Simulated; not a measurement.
# MoS2 sheet: optical absorption

Aim: how much light one layer of MoS2 absorbs, and at which energies.

Method: DFT, PBE, plane-wave PAW, default files, scalar-relativistic, independent-particle optical response without local fields.

Most raw output is cut from this account.

## Step 1: The structure

The cell holds 3 atoms: 1 Mo and 2 S. Cell: a = 3.160 Å, b = 3.160 Å, c = 29.962 Å, α = 90.0°, β = 90.0°, γ = 60.0°. It derives from MoS2. One layer cut from layered MoS2. Vacuum lies along c. The height across the vacuum is the one that the program set for its solve, not the one typed.

## Step 2: Relaxation

Spectra hang on bond lengths, so the cell is first brought to its minimum.

This step: DFT, PBE, plane-wave PAW, default files, scalar-relativistic, relaxation.

input.yaml reads:

```yaml
crystal:
  lattice:
    - [3.16, 0.0, 0.0]
    - [1.58, 2.73664028, 0.0]
    - [0.0, 0.0, 19.08115]
  atoms:
    - { symbol: Mo, position: [0.66666667, 0.66666667, 0.50016115] }
    - { symbol: S, position: [0.0, 0.0, 0.41926194] }
    - { symbol: S, position: [0.0, 0.0, 0.58073806] }
  periodic: [true, true, false]
kpoints:
  mp_grid: { grid: [10, 10, 1] }
scf:
  occupations: { method: fermi_dirac, width: 0.05 }
hamiltonian:
  xc: pbe
  pseudopotentials: { kind: paw }
output:
  forces: true
  stress: true
relax:
  f_tol: 0.02
  max_steps: 50
  cell: {}
```

The run is started by

```bash
dft run input.yaml --threads 4 --pin off --max-ram 8192MiB --backend cpu --events-out ev --progress --plain --runs-dir out
```

Elapsed: 7.3 s, on 4 threads of Intel Xeon Platinum 8559C (Emerald Rapids), shared host; peak memory 0.56 GiB; 25 s of CPU time.

With the open boundary the program solves in a cell lengthened to 30.0 Å along the normal; volumes below are of that cell.

Relaxation path:

```csv
step,energy less that of the first step (eV),largest force component (eV/Å),volume (Å³)
1,0.0000,0.6403,259.11
2,-0.0215,0.1577,261.96
3,-0.0231,0.0140,263.82
4,-0.0232,0.0013,263.18
5*,-0.0233,0.0013,263.18
```

Relaxation steps marked * repeat the geometry before them on a plane-wave basis chosen anew for their cell, so energy and pressure can jump there.

Forces are held to the 6 operations that the run works with; a distortion that breaks them can't arise in this run.

| cell as run | before | after | change |
| --- | --- | --- | --- |
| a (Å) | 3.160 | 3.185 | +0.8 % |
| b (Å) | 3.160 | 3.185 | +0.8 % |

The atoms that moved most (Å, along periodic axes as changes of fractional coordinates times the final cell, across vacuum about the mean position):

```csv
atom,dx,dy,dz,length
S3,0.000,0.000,0.023,0.023
S2,0.000,0.000,-0.021,0.021
```

Final coordinates:

```xyz
3
Lattice="3.1848 0.0000 0.0000 1.5924 2.7581 0.0000 0.0000 0.0000 29.9623" Properties=species:S:1:pos:R:3
Mo    3.1848    1.8387    9.5416
S     0.0000    0.0000    7.9789
S     0.0000    0.0000   11.1043
```

The relaxation ends with a largest force component of 0.0013 eV/Å.

## Step 3: Ground state and bands

First the ground state: is it a metal or has it a gap?

This step: DFT, PBE, plane-wave PAW, default files, scalar-relativistic, ground state.

The cell differs from the one that the last finished run ended in (c 29.962 → 18.130 Å).

input.yaml reads:

```yaml
crystal:
  lattice:
    - [3.1847507674, 0.0, 0.0]
    - [1.5923753837, 2.7580750693, 0.0]
    - [0.0, 0.0, 18.13]
  atoms:
    - { symbol: Mo, position: [0.6666666667, 0.6666666667, 0.4999990381] }
    - { symbol: S, position: [0.0, 0.0, 0.4138054324] }
    - { symbol: S, position: [0.0, 0.0, 0.5861945676] }
kpoints:
  mp_grid: { grid: [10, 10, 1] }
  band_path:
    path:
      - [0.0, 0.0, 0.0]
      - [0.0, -0.5, 0.0]
      - [0.33333333, -0.33333333, 0.0]
      - [0.0, 0.0, 0.0]
    npoints: 20
scf:
  occupations: { method: fermi_dirac, width: 0.05 }
  n_extra_bands: 7
hamiltonian:
  xc: pbe
  pseudopotentials: { kind: paw }
output:
  forces: true
  stress: true
  populations: true
  write_bands: true
  write_density: true
  write_potential: true
  elf: true
  volumetric_format: npy
```

Elapsed: 2.9 s, on 4 threads; peak memory 0.51 GiB; 9.2 s of CPU time.

Numbers from this step:

```
free energy                  : -6762.8161 eV
Fermi energy                 : 0.3779 eV
gap by band count            : 1.794 eV
electrons                    : 26
symmetry operations          : 12
gap on the path              : 1.656 eV
least direct gap on the path : 1.675 eV
```

There is a gap, 1.66 eV on the path, so no carriers' term is needed.

Electronic bands along the path, in eV, zero at the Fermi level; v1 is the highest filled band, c1 the lowest empty one:

```
  point     v4     v3     v2     v1    c1    c2    c3    c4
      Γ  -2.64  -2.38  -2.38  -0.88  1.88  1.88  2.13  2.13
halfway  -3.35  -2.66  -2.19  -1.59  1.29  1.48  2.02  2.89
      M  -4.03  -2.74  -1.85  -1.50  1.36  1.87  2.98  3.42
halfway  -4.00  -3.22  -2.75  -1.20  1.24  2.15  2.62  3.50
      K  -4.42  -3.74  -3.02  -0.90  0.78  2.19  2.65  3.97
halfway  -4.04  -2.84  -1.91  -1.66  1.06  1.59  1.79  3.28
      Γ  -2.64  -2.38  -2.38  -0.88  1.88  1.88  2.13  2.13
```

Valence density in the ca plane at fractional y = 1.000, with atoms of S within 0.2 Å of it. It is the smooth field of the valence electrons, not physical close to the nuclei.

Values in units of 1e-1 e/Å³, 5 rows by 16 columns, each cell a mean:
```
0.0 0.0 0.0 0.0 0.0 1.8 9.0 6.5 5.2 9.5 3.1 0.1 0.0 0.0 0.0 0.0
0.0 0.0 0.0 0.0 0.0 0.5 3.9 4.3 4.4 4.3 0.9 0.0 0.0 0.0 0.0 0.0
0.0 0.0 0.0 0.0 0.0 0.2 1.5 4.1 5.0 1.8 0.4 0.0 0.0 0.0 0.0 0.0
0.0 0.0 0.0 0.0 0.0 0.8 6.1 4.9 4.4 6.7 1.4 0.0 0.0 0.0 0.0 0.0
0.0 0.0 0.0 0.0 0.0 2.1 8.2 6.8 5.4 8.3 3.8 0.1 0.0 0.0 0.0 0.0
```
Atoms in or near the plane, at fractional coordinates: S at (0.41, 0.00), S at (0.59, 0.00).

ELF in the ca plane at fractional y = 1.000, with atoms of S within 0.2 Å of it. It is the smooth field of the valence electrons, not physical close to the nuclei.

Ten even steps from '0' (0.00) to '9' (0.94), each cell a mean:
```
00000000000014799725732573499862000000000000
00000000000002589988621488898731000000000000
00000000000000135676322246664200000000000000
00000000000000000121123112110000000000000000
00000000000000012343123124421000000000000000
00000000000001368887521368887420000000000000
00000000000013799867732586799852000000000000
00000000000015899604732561299963100000000000
```
Atoms in or near the plane, at fractional coordinates: S at (0.41, 0.00), S at (0.59, 0.00).

## Step 4: Spectrum

The spectrum is a sum over vertical transitions between filled and empty bands at the fixed density, so many empty bands are needed.

This step: DFT, PBE, plane-wave PAW, default files, scalar-relativistic, independent-particle optical response without local fields.

input.yaml, the sections that differ from step 3:

```yaml
kpoints:
  mp_grid: { grid: [10, 10, 1] }
scf:
  occupations: { method: fixed }
output:
  optics:
    e_range: [0, 12]
    de: 0.05
    sigma: 0.1
    nscf_kmesh: { grid: [18, 18, 1] }
    bands: { spectra_wanted_up_to: 12 }
# crystal, hamiltonian: as in step 3
```

The job ended after 15 s (4 threads; peak memory 0.94 GiB; 48 s of CPU time).

Read-outs, printed or worked out from the files:

| Quantity | Value |
| --- | --- |
| static polarisability along x | 7.335 Å |
| onset (0.5 % absorbance, or the direct gap if higher) | 1.675 eV |
| strongest absorbance peak | 2.850 eV |
| peak absorbance | 29.41 % |
| least direct gap on the mesh | 1.675 eV |
| bands summed | 38 |
| spectra valid up to | 15.15 eV |
| program's estimate of the k-sum error in Im epsilon | 0.08 % |
| electrons in the f-sum | 19.22 |

The absorbance of the free sheet, E ∥ x or y by photon energy; read off at these points:

| photon energy (eV) | absorbance of the free sheet, E ∥ x or y (%) |
| --- | --- |
| 1.250 | 0 |
| 1.500 | 0.0283 |
| 1.750 | 3.93 |
| 2.000 | 4.56 |
| 2.250 | 4.99 |
| 2.500 | 10.7 |
| 2.750 | 25.9 |
| 2.850 | 29.4 |
| 3.000 | 19.9 |
| 3.250 | 11.0 |
| 3.500 | 16.1 |
| 3.600 | 16.9 |
| 3.750 | 15.3 |
| 4.000 | 13.7 |
| 4.250 | 17.6 |
| 4.350 | 18.9 |
| 4.500 | 16.6 |
| 4.750 | 14.6 |
| 5.000 | 15.2 |
| 5.150 | 17.2 |
| 5.250 | 14.9 |
| 5.500 | 11.2 |
| 5.750 | 15.0 |
| 6.000 | 15.1 |
| 6.250 | 16.3 |
| 6.500 | 9.64 |
| 6.750 | 9.79 |
| 7.000 | 10.1 |
| 7.250 | 7.18 |
| 7.500 | 8.70 |
| 7.750 | 8.91 |
| 8.000 | 3.85 |
| 8.250 | 4.38 |
| 8.500 | 4.00 |
| 8.750 | 5.62 |
| 9.000 | 8.79 |
| 9.250 | 8.57 |
| 9.500 | 9.73 |
| 9.750 | 9.01 |
| 10.000 | 10.6 |
| 10.250 | 16.3 |
| 10.500 | 16.7 |
| 10.750 | 18.6 |
| 11.000 | 16.0 |
| 11.250 | 13.9 |
| 11.500 | 12.1 |
| 11.750 | 10.9 |
| 12.000 | 12.9 |

The Im polarisability per area, E ∥ x or y by photon energy; read off at these points:

photon energy (eV), Im polarisability per area, E ∥ x or y (Å) and a bar:
```
    1.250        0.0 
    1.500        0.0 
    1.750        3.7 #####
    2.000        3.8 #####
    2.250        3.7 #####
    2.500        7.7 ##########
    2.750       20.8 ##########################
    2.850       24.1 ##############################
    3.000       13.3 #################
    3.250        6.0 ########
    3.500        8.7 ###########
    3.550        9.0 ###########
    3.750        7.6 #########
    4.000        6.3 ########
    4.250        8.0 ##########
    4.350        8.5 ###########
    4.500        7.0 #########
    4.750        5.7 #######
    5.000        5.7 #######
    5.250        5.3 #######
    5.500        3.6 #####
    5.750        4.8 ######
    6.000        4.7 ######
    6.250        4.9 ######
    6.500        2.6 ###
    6.750        2.5 ###
    7.000        2.5 ###
    7.250        1.7 ##
    7.500        2.0 ##
    7.750        2.0 ##
    8.000        0.8 #
    8.250        0.9 #
    8.500        0.8 #
    8.750        1.1 #
    9.000        1.7 ##
    9.250        1.6 ##
    9.500        1.8 ##
    9.750        1.6 ##
   10.000        1.9 ##
   10.250        3.0 ####
   10.500        3.0 ####
   10.750        3.4 ####
   11.000        2.7 ###
   11.250        2.3 ###
   11.500        1.9 ##
   11.750        1.6 ##
   12.000        2.0 ##
```

The Re polarisability per area, E ∥ x or y by photon energy:

photon energy (eV), Re polarisability per area, E ∥ x or y (Å) and a bar from the least value:
```
     0.00        7.3 #################
     0.25        7.4 #################
     0.50        7.5 #################
     0.75        7.8 #################
     1.00        8.2 ##################
     1.25        8.9 ##################
     1.50       10.5 ####################
     1.75       11.9 ######################
     2.00       10.5 ####################
     2.25       12.0 ######################
     2.50       18.6 ##############################
     2.75       11.6 ######################
     3.00       -6.6 
     3.25        1.1 #########
     3.50        2.2 ##########
     3.75        0.1 ########
     4.00        0.7 #########
     4.25        1.1 #########
     4.50       -1.6 ######
     4.75       -1.2 ######
     5.00       -0.8 #######
     5.25       -2.8 ####
     5.50       -1.1 #######
     5.75       -1.1 #######
     6.00       -1.5 ######
     6.25       -2.1 #####
     6.50       -3.0 ####
     6.75       -1.7 ######
     7.00       -2.1 #####
     7.25       -1.1 #######
     7.50       -1.5 ######
     7.75       -2.1 #####
     8.00       -1.2 ######
     8.25       -0.8 #######
     8.50       -0.3 #######
     8.75        0.3 ########
     9.00        0.1 ########
     9.25        0.1 ########
     9.50        0.1 ########
     9.75        0.3 ########
    10.00        0.9 #########
    10.25        0.6 #########
    10.50       -0.2 ########
    10.75       -0.7 #######
    11.00       -1.3 ######
    11.25       -1.3 ######
    11.50       -1.5 ######
    11.75       -1.1 #######
    12.00       -0.9 #######
```

## Step 5: Static response with local fields

A static field by perturbation theory: the induced potential is included, and the Born charges come with it.

This step: DFT, PBE, plane-wave PAW, default files, scalar-relativistic, static field response by perturbation theory with local fields.

input.yaml, the sections that differ from step 4:

```yaml
crystal:
  lattice:
    - [3.1847507674, 0.0, 0.0]
    - [1.5923753837, 2.7580750693, 0.0]
    - [0.0, 0.0, 18.13]
  atoms:
    - { symbol: Mo, position: [0.6666666667, 0.6666666667, 0.4999990381] }
    - { symbol: S, position: [0.0, 0.0, 0.4138054324] }
    - { symbol: S, position: [0.0, 0.0, 0.5861945676] }
  periodic: [true, true, false]
dielectric: {}
# kpoints, scf, hamiltonian: as in step 4
# output: removed
```

Wall time 37 s (4 threads); peak memory 1.1 GiB; 93 s of CPU time.

This step gave:

| Item | Value |
| --- | --- |
| static polarisability along x | 6.934 Å |

Polarisability per area with local fields (Å):

```
6.93 0.00 0.00
0.00 6.93 0.00
0.00 0.00 0.41
```

Diagonal elements. Born, by row:

| atom | Z*xx (e) | Z*yy (e) | Z*zz (e) |
| --- | --- | --- | --- |
| Mo1 | -0.997 | -0.997 | -0.07 |
| S2 | 0.498 | 0.498 | 0.035 |
| S3 | 0.498 | 0.498 | 0.035 |

The principal values of the polarisability per area with local fields are 0.41, 6.93 and 6.93 Å.

## Step 6: Results

```json
{
  "gap on the path": "1.66 eV",
  "least direct gap on the path": "1.68 eV",
  "static polarisability along x": "7.34 Å",
  "onset (0.5 % absorbance, or the direct gap if higher)": "1.68 eV",
  "strongest absorbance peak": "2.85 eV",
  "peak absorbance": "29.4 %",
  "static polarisability along x (static response with local fields)": "6.93 Å"
}
```

What this shows: At this level (PBE, independent particles) the MoS2 sheet has a static in-plane polarisability of 7.34 Å (6.93 Å with local fields) and absorbs 5.0 % of green light at normal incidence. The gap on the path, 1.66 eV, is indirect by a hair: the least direct gap lies 20 meV higher. Lines 0.1 eV wide carry a tail of absorption under the direct gap, past the threshold already at 1.58 eV. In the base run the highest peak of the absorbance is 29.4 % of normally incident light, at 2.85 eV (E ∥ x, up to 12 eV). With local fields and the functional's kernel the static response is 6.93 against 7.34 for independent particles (-5 %). In the base spectrum excitons and phonon-assisted transitions are missing, and so are local fields; PBE gaps are as a rule too small, which pulls the onset down and the polarisability up. In the base run ε includes the program's bounded estimate of what the bands above those summed add. In the base run the cell is 18.1 Å high, and the in-plane polarisability is (ε − 1) times that height over 4π; a run in another cell uses its own height.

[Logs are printed without paths, hosts, clocks, repeated set-up lines and the standing remarks that a program may print on its own settings, such as how far it seeks lower states.]

[Hosts, paths, dates, database ids (printed as entryN), source tags and the programs' standing remarks are cut or masked in the printed files.]
